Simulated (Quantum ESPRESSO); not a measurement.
# Hf (Hafnium): functionals and potentials for phonons, part 2 of 4

Aim: how far do the phonons of Hf (Hafnium) hang on the functional and the potentials?

Quantum ESPRESSO 7.5; DFT LDA, scalar-relativistic, plane waves, PseudoDojo norm-conserving pseudopotentials.

So far. Step 2 (A first look): No gap opens on this mesh, so smearing is kept; the start stands at -8.6 GPa. Step 4 (Ground state): The cell stands at -0.005 GPa, close enough for phonons.

### Step 5. Linear response at Γ

At q = 0 one unit cell holds all displacements; symmetry groups them into irreducible representations that are solved one by one. With smeared occupations no response to a homogeneous field can be asked.

ph.in

```
phonons
&INPUTPH
  prefix       = 'x'
  outdir       = './tmp'
  fildyn       = 'g.dyn'
  tr2_ph       = 1.0d-18
  alpha_mix(1) = 0.4
  nmix_ph      = 8
/
0.000000000000 0.000000000000 0.000000000000
```

Command:

```sh
OMP_NUM_THREADS=1 mpirun -n 4 ph.x -nk 4 -in ph.in > ph.out
```

What it wrote:

```text
[banners, grids, parts of the stress and lines that vanish by symmetry left out]
[banner, memory and clock lines left out]
Program PHONON v.7.5

     ./tmp/x.save/

     IMPORTANT: XC functional enforced from input :
     Exchange-correlation= PW
                           (   1   4   0   0   0   0   0)
     Any further DFT definition will be discarded
     Please, verify this is what you really want

     G-vector sticks info

     Reading collected, re-writing distributed wavefunctions in ./tmp/

     Number and degeneracy of irreps per q-point
       N         xq(1)         xq(2)         xq(3)   N irreps
       1   0.000000000   0.000000000   0.000000000       4
        1   2   1   2

     Calculation of q =    0.0000000   0.0000000   0.0000000

     phonons

     bravais-lattice index     =            0
     lattice parameter (alat)  =       5.8722  a.u.
     unit-cell volume          =     277.7592 (a.u.)^3
     number of atoms/cell      =            2
     number of atomic types    =            1
     kinetic-energy cut-off    =      58.0000  Ry
     charge density cut-off    =     232.0000  Ry
     convergence threshold     =      1.0E-18
     beta                      =       0.4000
     number of iterations used =            8
     Exchange-correlation= PW
                           (   1   4   0   0   0   0   0)

     celldm(1)=    5.87218  celldm(2)=    0.00000  celldm(3)=    0.00000
     celldm(4)=    0.00000  celldm(5)=    0.00000  celldm(6)=    0.00000

     crystal axes: (cart. coord. in units of alat)
               a(1) = (  1.0000  0.0000  0.0000 )
               a(2) = ( -0.5000  0.8660  0.0000 )
               a(3) = (  0.0000  0.0000  1.5839 )

     reciprocal axes: (cart. coord. in units 2 pi/alat)
               b(1) = (  1.0000  0.5774 -0.0000 )
               b(2) = (  0.0000  1.1547  0.0000 )
               b(3) = (  0.0000 -0.0000  0.6313 )

     Atoms inside the unit cell:

     Cartesian axes

     site n.  atom      mass           positions (alat units)
        1  Hf    178.4900   tau(    1) = (   -0.00000    0.57735    0.39599  )
        2  Hf    178.4900   tau(    2) = (    0.50000    0.28868    1.18796  )

     Computing dynamical matrix for
                    q = (   0.0000000   0.0000000   0.0000000 )

     25 Sym.Ops. (with q -> -q+G )

     G cutoff =  202.6405  (  16611 G-vectors)     FFT grid: ( 30, 30, 48)

     number of k points=   135  Marzari-Vanderbilt smearing, width (Ry)=  0.0200

     PseudoPot. # 1 for Hf read from file:
     ./pseudo/Hf.upf
     Pseudo is Norm-conserving + core correction, Zval = 12.0
     Using radial grid of 1618 points,  8 beta functions with:
                l(1) =   0
                l(2) =   0
                l(3) =   1
                l(4) =   1
                l(5) =   2
                l(6) =   2
                l(7) =   3
                l(8) =   3

     Mode symmetry, D_6h(6/mmm) point group:

     Atomic displacements:
     There are    4 irreducible representations

     Representation     1      1 modes -  To be done

     Representation     2      2 modes -  To be done

     Representation     3      1 modes -  To be done

     Representation     4      2 modes -  To be done

     Alpha used in Ewald sum =   2.2000

     Representation #   1 mode #   1

     Self-consistent Calculation
      iter #   1   av.it.:   7.3
      thresh= 1.000E-02 alpha_mix =  0.400 |ddv_scf|^2 =  4.587E-04
      iter #   2   av.it.:   8.9
      thresh= 2.142E-03 alpha_mix =  0.400 |ddv_scf|^2 =  1.400E-04
      iter #   3   av.it.:   8.5
      thresh= 1.183E-03 alpha_mix =  0.400 |ddv_scf|^2 =  4.929E-08
      iter #   4   av.it.:  10.1
      thresh= 2.220E-05 alpha_mix =  0.400 |ddv_scf|^2 =  2.546E-09
      iter #   5   av.it.:   9.8
      thresh= 5.046E-06 alpha_mix =  0.400 |ddv_scf|^2 =  2.031E-10
      iter #   6   av.it.:  10.4
      thresh= 1.425E-06 alpha_mix =  0.400 |ddv_scf|^2 =  1.170E-12
      iter #   7   av.it.:  10.0
      thresh= 1.082E-07 alpha_mix =  0.400 |ddv_scf|^2 =  3.448E-14
      iter #   8   av.it.:  10.0
      thresh= 1.857E-08 alpha_mix =  0.400 |ddv_scf|^2 =  1.933E-15
      iter #   9   av.it.:  10.1
      thresh= 4.397E-09 alpha_mix =  0.400 |ddv_scf|^2 =  7.892E-19

     End of self-consistent calculation

     Convergence has been achieved

     Representation #   2 modes #   2   3

     Self-consistent Calculation
      iter #   1   av.it.:   6.5
      thresh= 1.000E-02 alpha_mix =  0.400 |ddv_scf|^2 =  2.161E-06
      iter #   2   av.it.:  10.0
      thresh= 1.470E-04 alpha_mix =  0.400 |ddv_scf|^2 =  2.182E-07
      iter #   3   av.it.:  10.6
      thresh= 4.671E-05 alpha_mix =  0.400 |ddv_scf|^2 =  2.240E-09
      iter #   4   av.it.:  11.4
      thresh= 4.733E-06 alpha_mix =  0.400 |ddv_scf|^2 =  1.037E-11
      iter #   5   av.it.:  10.9
      thresh= 3.221E-07 alpha_mix =  0.400 |ddv_scf|^2 =  2.203E-12
[...]
End of self-consistent calculation

     Convergence has been achieved

     Representation #   3 mode #   4

     Self-consistent Calculation
[...]
End of self-consistent calculation

     Convergence has been achieved

     Representation #   4 modes #   5   6

     Self-consistent Calculation
[...]
iter #   3   av.it.:  10.4
      thresh= 4.373E-05 alpha_mix =  0.400 |ddv_scf|^2 =  2.421E-09
      iter #   4   av.it.:  11.2
      thresh= 4.920E-06 alpha_mix =  0.400 |ddv_scf|^2 =  2.415E-11
      iter #   5   av.it.:  11.5
      thresh= 4.914E-07 alpha_mix =  0.400 |ddv_scf|^2 =  8.493E-13
      iter #   6   av.it.:  11.1
      thresh= 9.216E-08 alpha_mix =  0.400 |ddv_scf|^2 =  1.513E-13
      iter #   7   av.it.:  11.1
      thresh= 3.889E-08 alpha_mix =  0.400 |ddv_scf|^2 =  7.268E-16
      iter #   8   av.it.:  11.5
      thresh= 2.696E-09 alpha_mix =  0.400 |ddv_scf|^2 =  1.576E-17
      iter #   9   av.it.:  11.4
      thresh= 3.970E-10 alpha_mix =  0.400 |ddv_scf|^2 =  6.236E-19

     End of self-consistent calculation

     Convergence has been achieved

     Number of q in the star =    1
     List of q in the star:
          1   0.000000000   0.000000000   0.000000000

     Diagonalizing the dynamical matrix

     q = (    0.000000000   0.000000000   0.000000000 )

 **************************************************************************
     freq (    1) =       0.008266 [THz] =       0.275735 [cm-1]
     freq (    2) =       0.018370 [THz] =       0.612755 [cm-1]
     freq (    3) =       0.018370 [THz] =       0.612755 [cm-1]
     freq (    4) =       2.162245 [THz] =      72.124713 [cm-1]
     freq (    5) =       2.162245 [THz] =      72.124713 [cm-1]
     freq (    6) =       3.414090 [THz] =     113.881772 [cm-1]
 **************************************************************************

     Mode symmetry, D_6h(6/mmm) point group:

     freq (   1-   1) =          0.3  [cm-1]   --> A_2u            I
     freq (   2-   3) =          0.6  [cm-1]   --> E_1u            I
     freq (   4-   5) =         72.1  [cm-1]   --> E_2g            R
     freq (   6-   6) =        113.9  [cm-1]   --> B_1g
```

The job ended after 7.1 min (4 MPI ranks of Intel Xeon at 2.70GHz, shared host; 28 min of CPU time).

Numbers from this step:

| Quantity | Value |
| --- | --- |
| largest acoustic frequency at the zone centre before the sum rule | 0.61 cm⁻¹ |
| highest optical zone-centre mode (no LO-TO term) | 113.9 cm⁻¹ |
| lowest optical zone-centre mode | 72.12 cm⁻¹ |

The acoustic modes at Γ come out as far as 0.6 cm⁻¹ from zero, where they should vanish, a small numerical error.

### Step 6. Modes with the sum rule

A rigid shift of the crystal must cost nothing, but grids and finite bases break this; the acoustic sum rule is imposed before the matrix is diagonalised again.

dynmat.in

```
&INPUT
  fildyn = 'g.dyn'
  asr    = 'crystal'
  fileig = 'dynmat.eig'
/
```

Command:

```sh
dynmat.x -in dynmat.in > dynmat.out
```

What it wrote:

```text
[banner, memory and clock lines left out]
Program DYNMAT v.7.5

     Reading Dynamical Matrix from file g.dyn
     ...Force constants read
     ...epsilon and Z* not read (not found on file)
     Acoustic Sum Rule: || Z*(ASR) - Z*(orig)|| =    0.000000E+00
     Acoustic Sum Rule: ||dyn(ASR) - dyn(orig)||=    7.242251E-06
     A direction for q was not specified:TO-LO splitting will be absent

     Polarizability (A^3 units)
     multiply by 1.000000 for Clausius-Mossotti correction
         0.000000    0.000000    0.000000
         0.000000    0.000000    0.000000
         0.000000    0.000000    0.000000

     IR activities are in (D/A)^2/amu units

# mode   [cm-1]    [THz]      IR
    1     -0.00   -0.0000    0.0000
    2     -0.00   -0.0000    0.0000
    3      0.00    0.0000    0.0000
    4     72.12    2.1622    0.0000
    5     72.12    2.1622    0.0000
    6    113.88    3.4141    0.0000
```

The job ended after 0.82 s (1 thread).

Unit eigenvectors of the mass-weighted matrix after the sum rule; no LO-TO term. Modes at Γ:

| mode | frequency (cm⁻¹) | symmetry |
| --- | --- | --- |
| 1 | 0.0 | acoustic |
| 2 | 0.0 | acoustic |
| 3 | 0.0 | acoustic |
| 4 | 72.1 | E2g |
| 5 | 72.1 | E2g |
| 6 | 113.9 | B1g |

Displacements in mode 4 (72.1 cm⁻¹), the largest set to 1:
```
Hf1  1.00  1.00  0.00
Hf2 -1.00 -1.00  0.00
```

Displacements in mode 6 (113.9 cm⁻¹), the largest set to 1:
```
Hf1  0.00  0.00  1.00
Hf2  0.00  0.00 -1.00
```

The rule moves no optical mode by more than 0.1 cm⁻¹.

### Step 7. Relaxation, PBE, PseudoDojo NC

Each level has its own equilibrium cell, and frequencies belong to that cell.

The potential files change with the level, under the same file names as before.

This step: DFT PBE, scalar-relativistic, plane waves, PseudoDojo norm-conserving pseudopotentials (Quantum ESPRESSO 7.5).

relax.in

```
&CONTROL
  calculation   = 'vc-relax'
  prefix        = 'x'
  outdir        = './tmp'
  pseudo_dir    = './pseudo'
  tprnfor       = .true.
  tstress       = .true.
  forc_conv_thr = 2.0d-05
  etot_conv_thr = 1.0d-07
  nstep         = 40
/
&SYSTEM
  ibrav       = 0
  nat         = 2
  ntyp        = 1
  ecutwfc     = 70
  occupations = 'smearing'
  smearing    = 'mv'
  degauss     = 0.02
/
&ELECTRONS
  conv_thr         = 1.0d-11
  mixing_beta      = 0.7
  electron_maxstep = 100
/
&IONS
/
&CELL
  press_conv_thr = 0.2
/
ATOMIC_SPECIES
 Hf    178.4900  Hf.upf
CELL_PARAMETERS angstrom
     3.107421206    0.000000000    0.000000000
    -1.553710603    2.691105705    0.000000000
     0.000000000    0.000000000    4.921992016
ATOMIC_POSITIONS crystal
 Hf     0.333333333   0.666666667   0.250000000
 Hf     0.666666667   0.333333333   0.750000000
K_POINTS automatic
 15 15 8 0 0 0
```

Command:

```sh
OMP_NUM_THREADS=1 mpirun -n 4 pw.x -nk 4 -in relax.in > relax.out
```

What it wrote:

```text
[banners, grids, parts of the stress and lines that vanish by symmetry left out]
[banner, memory and clock lines left out]
Program PWSCF v.7.5

[...]
kinetic-energy cutoff     =      70.0000  Ry
     charge density cutoff     =     280.0000  Ry
     scf convergence threshold =      1.0E-11
[...]
energy convergence thresh.=      1.0E-07
     force convergence thresh. =      2.0E-05
     press convergence thresh. =      2.0E-01
     Exchange-correlation= PBE
                           (   1   4   3   4   0   0   0)
[...]
24 Sym. Ops., with inversion, found (12 have fractional translation)
[...]
number of k points=   135  Marzari-Vanderbilt smearing, width (Ry)=  0.0200
[...]
c_bands:  1 eigenvalues not converged
[...]
End of self-consistent calculation
[...]
the Fermi energy is    16.0677 ev
[...]
24 Sym. Ops., with inversion, found (12 have fractional translation)
[...]
number of k points=   135  Marzari-Vanderbilt smearing, width (Ry)=  0.0200
[...]
c_bands:  1 eigenvalues not converged
     c_bands:  1 eigenvalues not converged
     c_bands:  1 eigenvalues not converged
     c_bands:  1 eigenvalues not converged
     c_bands:  1 eigenvalues not converged
[...]
End of self-consistent calculation
[...]
the Fermi energy is    14.5043 ev
!    total energy              =    -225.65586968 Ry
[...]
convergence has been achieved in   9 iterations
[...]
atom    1 type  1   force =    -0.00000000   -0.00000000   -0.00000000
     atom    2 type  1   force =     0.00000000    0.00000000    0.00000000
     Total force =     0.000000     Total SCF correction =     0.000000
[...]
total   stress  (Ry/bohr**3)                   (kbar)     P=       -0.02
[...]
XML data file, charge density, pseudopotentials, collected wavefunctions
```

Elapsed: 4.3 min, on 4 MPI ranks.

Relaxation path:

| step | energy less that of the first step (eV) | largest force (eV/Å) | pressure (GPa) | volume (Å³) |
| --- | --- | --- | --- | --- |
| 1 | 0.0000 | 0.0000 | 11.51 | 41.16 |
| 2 | -0.1147 | 0.0000 | 3.74 | 43.62 |
| 3 | -0.1310 | 0.0000 | 0.36 | 44.92 |
| 4 | -0.1312 | 0.0000 | 0.01 | 45.06 |
| 5 | -0.1312 | 0.0000 | -0.01 | 45.07 |
| 6 | -0.1312 | 0.0000 | -0.02 | 45.07 |
| 7 | -0.1312 | 0.0000 | -0.01 | 45.07 |
| 8 | -0.1312 | 0.0000 | 0.00 | 45.07 |
| 9 | -0.1316 | 0.0000 | 0.00 | 45.07 |

| conventional cell, symmetrised | before | after | change |
| --- | --- | --- | --- |
| a (Å) | 3.107 | 3.205 | +3.1 % |
| b (Å) | 3.107 | 3.205 | +3.1 % |
| c (Å) | 4.922 | 5.067 | +2.9 % |
| volume (Å³/atom) | 20.58 | 22.53 | +9.5 % |

Final coordinates:

```cif
data_structure
_symmetry_space_group_name_H-M 'P 1'
_symmetry_Int_Tables_number 1
_cell_length_a 3.2047
_cell_length_b 3.2047
_cell_length_c 5.0670
_cell_angle_alpha 90.000
_cell_angle_beta 90.000
_cell_angle_gamma 120.000
_cell_volume 45.07
loop_
_atom_site_label
_atom_site_type_symbol
_atom_site_fract_x
_atom_site_fract_y
_atom_site_fract_z
_atom_site_occupancy
Hf1 Hf 0.33333 0.66667 0.25000 1
Hf2 Hf 0.66667 0.33333 0.75000 1
```

This step gave:

| Quantity | Value |
| --- | --- |
| volume per atom | 22.53 Å³ |
| pressure | -0.002333 GPa |

The volume changes by +9.5 % from the cell with which this run began.

### Step 8. Ground state, PBE, PseudoDojo NC

scf.in

```
&CONTROL
  calculation = 'scf'
  prefix      = 'x'
  outdir      = './tmp'
  pseudo_dir  = './pseudo'
  tprnfor     = .true.
  tstress     = .true.
/
&SYSTEM
  ibrav       = 0
  nat         = 2
  ntyp        = 1
  ecutwfc     = 58.0
  occupations = 'smearing'
  smearing    = 'mv'
  degauss     = 0.02
/
&ELECTRONS
  conv_thr         = 1.0d-12
  mixing_beta      = 0.7
  electron_maxstep = 100
/
ATOMIC_SPECIES
 Hf    178.4900  Hf.upf
CELL_PARAMETERS angstrom
     3.204744099    0.000000000    0.000000000
    -1.602372050    2.775389803    0.000000000
     0.000000000    0.000000000    5.066977164
ATOMIC_POSITIONS crystal
 Hf     0.333333333   0.666666667   0.250000000
 Hf     0.666666667   0.333333333   0.750000000
K_POINTS automatic
 15 15 8 0 0 0
```

Command:

```sh
OMP_NUM_THREADS=1 mpirun -n 4 pw.x -nk 4 -in scf.in > scf.out
```

What it wrote:

```text
[banners, grids, parts of the stress and lines that vanish by symmetry left out]
[banner, memory and clock lines left out]
Program PWSCF v.7.5

[...]
kinetic-energy cutoff     =      58.0000  Ry
     charge density cutoff     =     232.0000  Ry
     scf convergence threshold =      1.0E-12
[...]
Exchange-correlation= PBE
                           (   1   4   3   4   0   0   0)
[...]
24 Sym. Ops., with inversion, found (12 have fractional translation)
[...]
number of k points=   135  Marzari-Vanderbilt smearing, width (Ry)=  0.0200
[...]
End of self-consistent calculation
[...]
the Fermi energy is    14.5043 ev
!    total energy              =    -225.65580267 Ry
[...]
convergence has been achieved in   9 iterations
[...]
atom    1 type  1   force =     0.00000000   -0.00000000    0.00000000
     atom    2 type  1   force =     0.00000000    0.00000000    0.00000000
     Total force =     0.000000     Total SCF correction =     0.000000
[...]
total   stress  (Ry/bohr**3)                   (kbar)     P=       -0.04
[...]
XML data file, charge density, pseudopotentials, collected wavefunctions
```

Elapsed: 35 s, on 4 MPI ranks.

Numbers from this step:

```
pressure : -0.004 GPa
```

### Step 9. Zone-centre response, PBE, PseudoDojo NC

It starts from a fresh copy of the ground state of step 8.

ph.in is that of step 5.

Command:

```sh
OMP_NUM_THREADS=1 mpirun -n 4 ph.x -nk 4 -in ph.in > ph.out
```

What it wrote:

```text
[banners, grids, parts of the stress and lines that vanish by symmetry left out]
[banner, memory and clock lines left out]
Program PHONON v.7.5

[...]
Exchange-correlation= PBE
                           (   1   4   3   4   0   0   0)
[...]
kinetic-energy cut-off    =      58.0000  Ry
     charge density cut-off    =     232.0000  Ry
     convergence threshold     =      1.0E-18
[...]
Exchange-correlation= PBE
                           (   1   4   3   4   0   0   0)
[...]
q = (   0.0000000   0.0000000   0.0000000 )
     25 Sym.Ops. (with q -> -q+G )
     G cutoff =  215.5325  (  18125 G-vectors)     FFT grid: ( 30, 30, 48)
     number of k points=   135  Marzari-Vanderbilt smearing, width (Ry)=  0.0200
[...]
Mode symmetry, D_6h(6/mmm) point group:
[...]
Representation #   1 mode #   1
[...]
End of self-consistent calculation
     Convergence has been achieved
     Representation #   2 modes #   2   3
[...]
End of self-consistent calculation
     Convergence has been achieved
     Representation #   3 mode #   4
[...]
End of self-consistent calculation
     Convergence has been achieved
     Representation #   4 modes #   5   6
[...]
End of self-consistent calculation
     Convergence has been achieved
[...]
q = (    0.000000000   0.000000000   0.000000000 )
[...]
freq (    1) =       0.015223 [THz] =       0.507801 [cm-1]
     freq (    2) =       0.015223 [THz] =       0.507801 [cm-1]
     freq (    3) =       0.016717 [THz] =       0.557625 [cm-1]
     freq (    4) =       2.426910 [THz] =      80.953011 [cm-1]
     freq (    5) =       2.426910 [THz] =      80.953011 [cm-1]
     freq (    6) =       2.976896 [THz] =      99.298570 [cm-1]
[...]
Mode symmetry, D_6h(6/mmm) point group:
     freq (   1-   1) =          0.5  [cm-1]   --> A_2u            I
     freq (   2-   3) =          0.5  [cm-1]   --> E_1u            I
     freq (   4-   5) =         81.0  [cm-1]   --> E_2g            R
     freq (   6-   6) =         99.3  [cm-1]   --> B_1g
```

Elapsed: 7.6 min, on 4 MPI ranks; 31 min of CPU time.

Numbers from this step:

| Quantity | Value |
| --- | --- |
| largest acoustic frequency at the zone centre before the sum rule | 0.56 cm⁻¹ |
| highest optical zone-centre mode (no LO-TO term) | 99.3 cm⁻¹ |
| lowest optical zone-centre mode | 80.95 cm⁻¹ |

The acoustic modes at Γ come out as far as 0.6 cm⁻¹ from zero, where they should vanish, a small numerical error.

### Step 10. Modes with the sum rule, PBE, PseudoDojo NC

dynmat.in is that of step 6.

Command:

```sh
dynmat.x -in dynmat.in > dynmat.out
```

What it wrote:

```text
[banner, memory and clock lines left out]
Program DYNMAT v.7.5

     Reading Dynamical Matrix from file g.dyn
     ...Force constants read
     ...epsilon and Z* not read (not found on file)
     Acoustic Sum Rule: || Z*(ASR) - Z*(orig)|| =    0.000000E+00
     Acoustic Sum Rule: ||dyn(ASR) - dyn(orig)||=    6.469992E-06
     A direction for q was not specified:TO-LO splitting will be absent

     Polarizability (A^3 units)
     multiply by 1.000000 for Clausius-Mossotti correction
         0.000000    0.000000    0.000000
         0.000000    0.000000    0.000000
         0.000000    0.000000    0.000000

     IR activities are in (D/A)^2/amu units

# mode   [cm-1]    [THz]      IR
    1     -0.00   -0.0000    0.0000
    2      0.00    0.0000    0.0000
    3      0.00    0.0000    0.0000
    4     80.95    2.4269    0.0000
    5     80.95    2.4269    0.0000
    6     99.30    2.9769    0.0000
```

It took 0.73 s on 1 thread.

Unit eigenvectors of the mass-weighted matrix after the sum rule; no LO-TO term. Modes at Γ:

| mode | frequency (cm⁻¹) | symmetry |
| --- | --- | --- |
| 1 | 0.0 | acoustic |
| 2 | 0.0 | acoustic |
| 3 | 0.0 | acoustic |
| 4 | 81.0 | E2g |
| 5 | 81.0 | E2g |
| 6 | 99.3 | B1g |

Displacements in mode 5 (81.0 cm⁻¹), the largest set to 1:
```
Hf1 -0.12  1.00  0.00
Hf2  0.12 -1.00  0.00
```

Displacements in mode 6 (99.3 cm⁻¹), the largest set to 1:
```
Hf1  0.00  0.00  1.00
Hf2  0.00  0.00 -1.00
```

With PBE and PseudoDojo NC the highest optical mode lies at 99 cm⁻¹, -12.8 % from the first level, in a cell 9.5 % larger.

[end of part 2 of 4]

[Host names and launcher messages were left out of these logs when they were recorded.]

[Logs are printed without paths, hosts, clocks, repeated set-up lines and the standing remarks that a program may print on its own settings, such as how far it seeks lower states.]

[Hosts, paths, dates, database ids (printed as entryN), source tags and the programs' standing remarks are cut or masked in the printed files.]
